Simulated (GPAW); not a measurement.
# F K edge and coordination

How does the coordination of the absorber show at the F K edge?

Each spectrum comes from a core-hole supercell calculation (GPAW, LDA, full core hole (charged cell), supercells with 6.3 to 7.1 Å between holes, Gaussian full width 0.9 eV up to 4 eV, rising linearly to 3.5 eV at 25 eV). Logs are left out.

## Step 1: The absorbers

| crystal | absorber's surroundings | own zero (eV) | rising edge (eV) | first and strongest maxima up to 24 eV above its own zero, eV (height) |
| --- | --- | --- | --- | --- |
| KCaF3 (Pm-3m) | 2 Ca at 2.24 Å (linear, site symmetry 4/mmm) | 679.6 | 681.3 | 2.9 eV (3.04), 5.4 eV (2.47), 14.3 eV (1.51) and 22.8 eV (1.48) |
| Ca2NF (R-3m) | 6 Ca at 2.63 Å (octahedral, site symmetry -3m) | 680.0 | 681.1 | 2.0 eV (2.33), 3.0 eV (2.31), 6.1 eV (1.11) and 19.6 eV (2.03) |

The rising edge is the photon energy at which the scaled intensity first reaches 0.6 (total-energy differences plus the lowest empty eigenvalue of the charged cell, less 9.9 eV, the free-atom term for the hole's spin); it carries a common error. In the free atom LDA prices this hole about 5 eV below PBE, which is itself good to a few eV.

## Step 2: The spectra

Energy from 679.6 eV, the lowest zero; each curve has a mean of 1 over its first 20 eV:

```csv
E (eV),KCaF3,Ca2NF
-2.00,0.00,0.00
-1.25,0.00,0.00
-0.50,0.00,0.00
0.25,0.03,0.01
1.00,0.19,0.13
1.75,0.77,1.24
2.50,2.49,2.30
3.25,2.50,2.29
4.00,0.78,1.81
4.75,1.40,1.01
5.50,2.41,0.85
6.25,1.09,1.08
7.00,0.62,1.04
7.75,0.72,0.86
8.50,0.89,0.79
9.25,0.88,0.70
10.00,0.62,0.49
10.75,0.45,0.36
11.50,0.46,0.33
12.25,0.64,0.43
13.00,1.01,0.60
13.75,1.40,0.67
14.50,1.49,0.57
15.25,1.26,0.52
16.00,0.97,0.62
16.75,0.77,0.84
17.50,0.66,1.11
18.25,0.64,1.45
19.00,0.72,1.80
19.75,0.89,2.01
20.50,1.10,1.98
21.25,1.29,1.75
22.00,1.43,1.41
22.75,1.48,1.06
23.50,1.46,0.78
24.25,1.43,0.58
25.00,1.44,0.47
25.75,1.45,0.44
26.50,1.44,0.49
27.25,1.38,0.58
28.00,1.30,0.69
28.75,1.22,0.77
```

## Step 3: Reading

After the best relative shift (up to 4 eV allowed) the shapes differ by 51 % r.m.s. (of the curve's own r.m.s. level). Between 0 and 20 eV on the axis shown, they part most near 5.4 eV, where KCaF3 (Pm-3m) is higher by 1.6. The rising edges coincide within 0.3 eV. A K edge sees empty p states on the absorber.

 Lifetime broadening is put in by hand, and intensities beyond about 20 eV depend on it. Meshes are coarse enough for small ripples in KCaF3 (Pm-3m) and Ca2NF (R-3m). Some cells keep the holes under 6.5 Å apart, so shapes are probably not fully converged. The structures are entries of the Materials Project (computed), used as given.

Measured cost of this study's runs, whether or not they are used above (GPAW, LDA, cutoff 500 eV), on shared hosts:

| run | formula | atoms | k-mesh | spectrum's k-mesh | empty bands | core hole | hardware | wall time |
| --- | --- | --- | --- | --- | --- | --- | --- | --- |
| SCF | Ca2NF | 4 | 8×8×8 | – | – | – | 4 MPI ranks of Arm Neoverse V2 | 36 s |
| SCF | Ca2NF | 16 | 3×3×3 | – | – | – | 4 MPI ranks of Arm Neoverse V2 | 46 s |
| core-level spectrum | Ca2NF | 16 | 3×3×3 | 4×4×4 | 153 | FCH | 4 MPI ranks of Arm Neoverse V2 | 4.8 min |
| SCF | KCaF3 | 5 | 6×6×6 | – | – | – | 4 MPI ranks of Intel Xeon 6975P-C (Granite Rapids) | 8.5 s |
| SCF | KCaF3 | 10 | 4×4×4 | – | – | – | 4 MPI ranks of Intel Xeon 6975P-C (Granite Rapids) | 18 s |
| core-level spectrum | KCaF3 | 10 | 4×4×4 | 5×5×5 | 110 | FCH | 4 MPI ranks of Intel Xeon 6975P-C (Granite Rapids) | 47 s |

[Logs are printed without paths, hosts, clocks, repeated set-up lines and the standing remarks that a program may print on its own settings, such as how far it seeks lower states.]

[Hosts, paths, dates, database ids (printed as entryN), source tags and the programs' standing remarks are cut or masked in the printed files.]
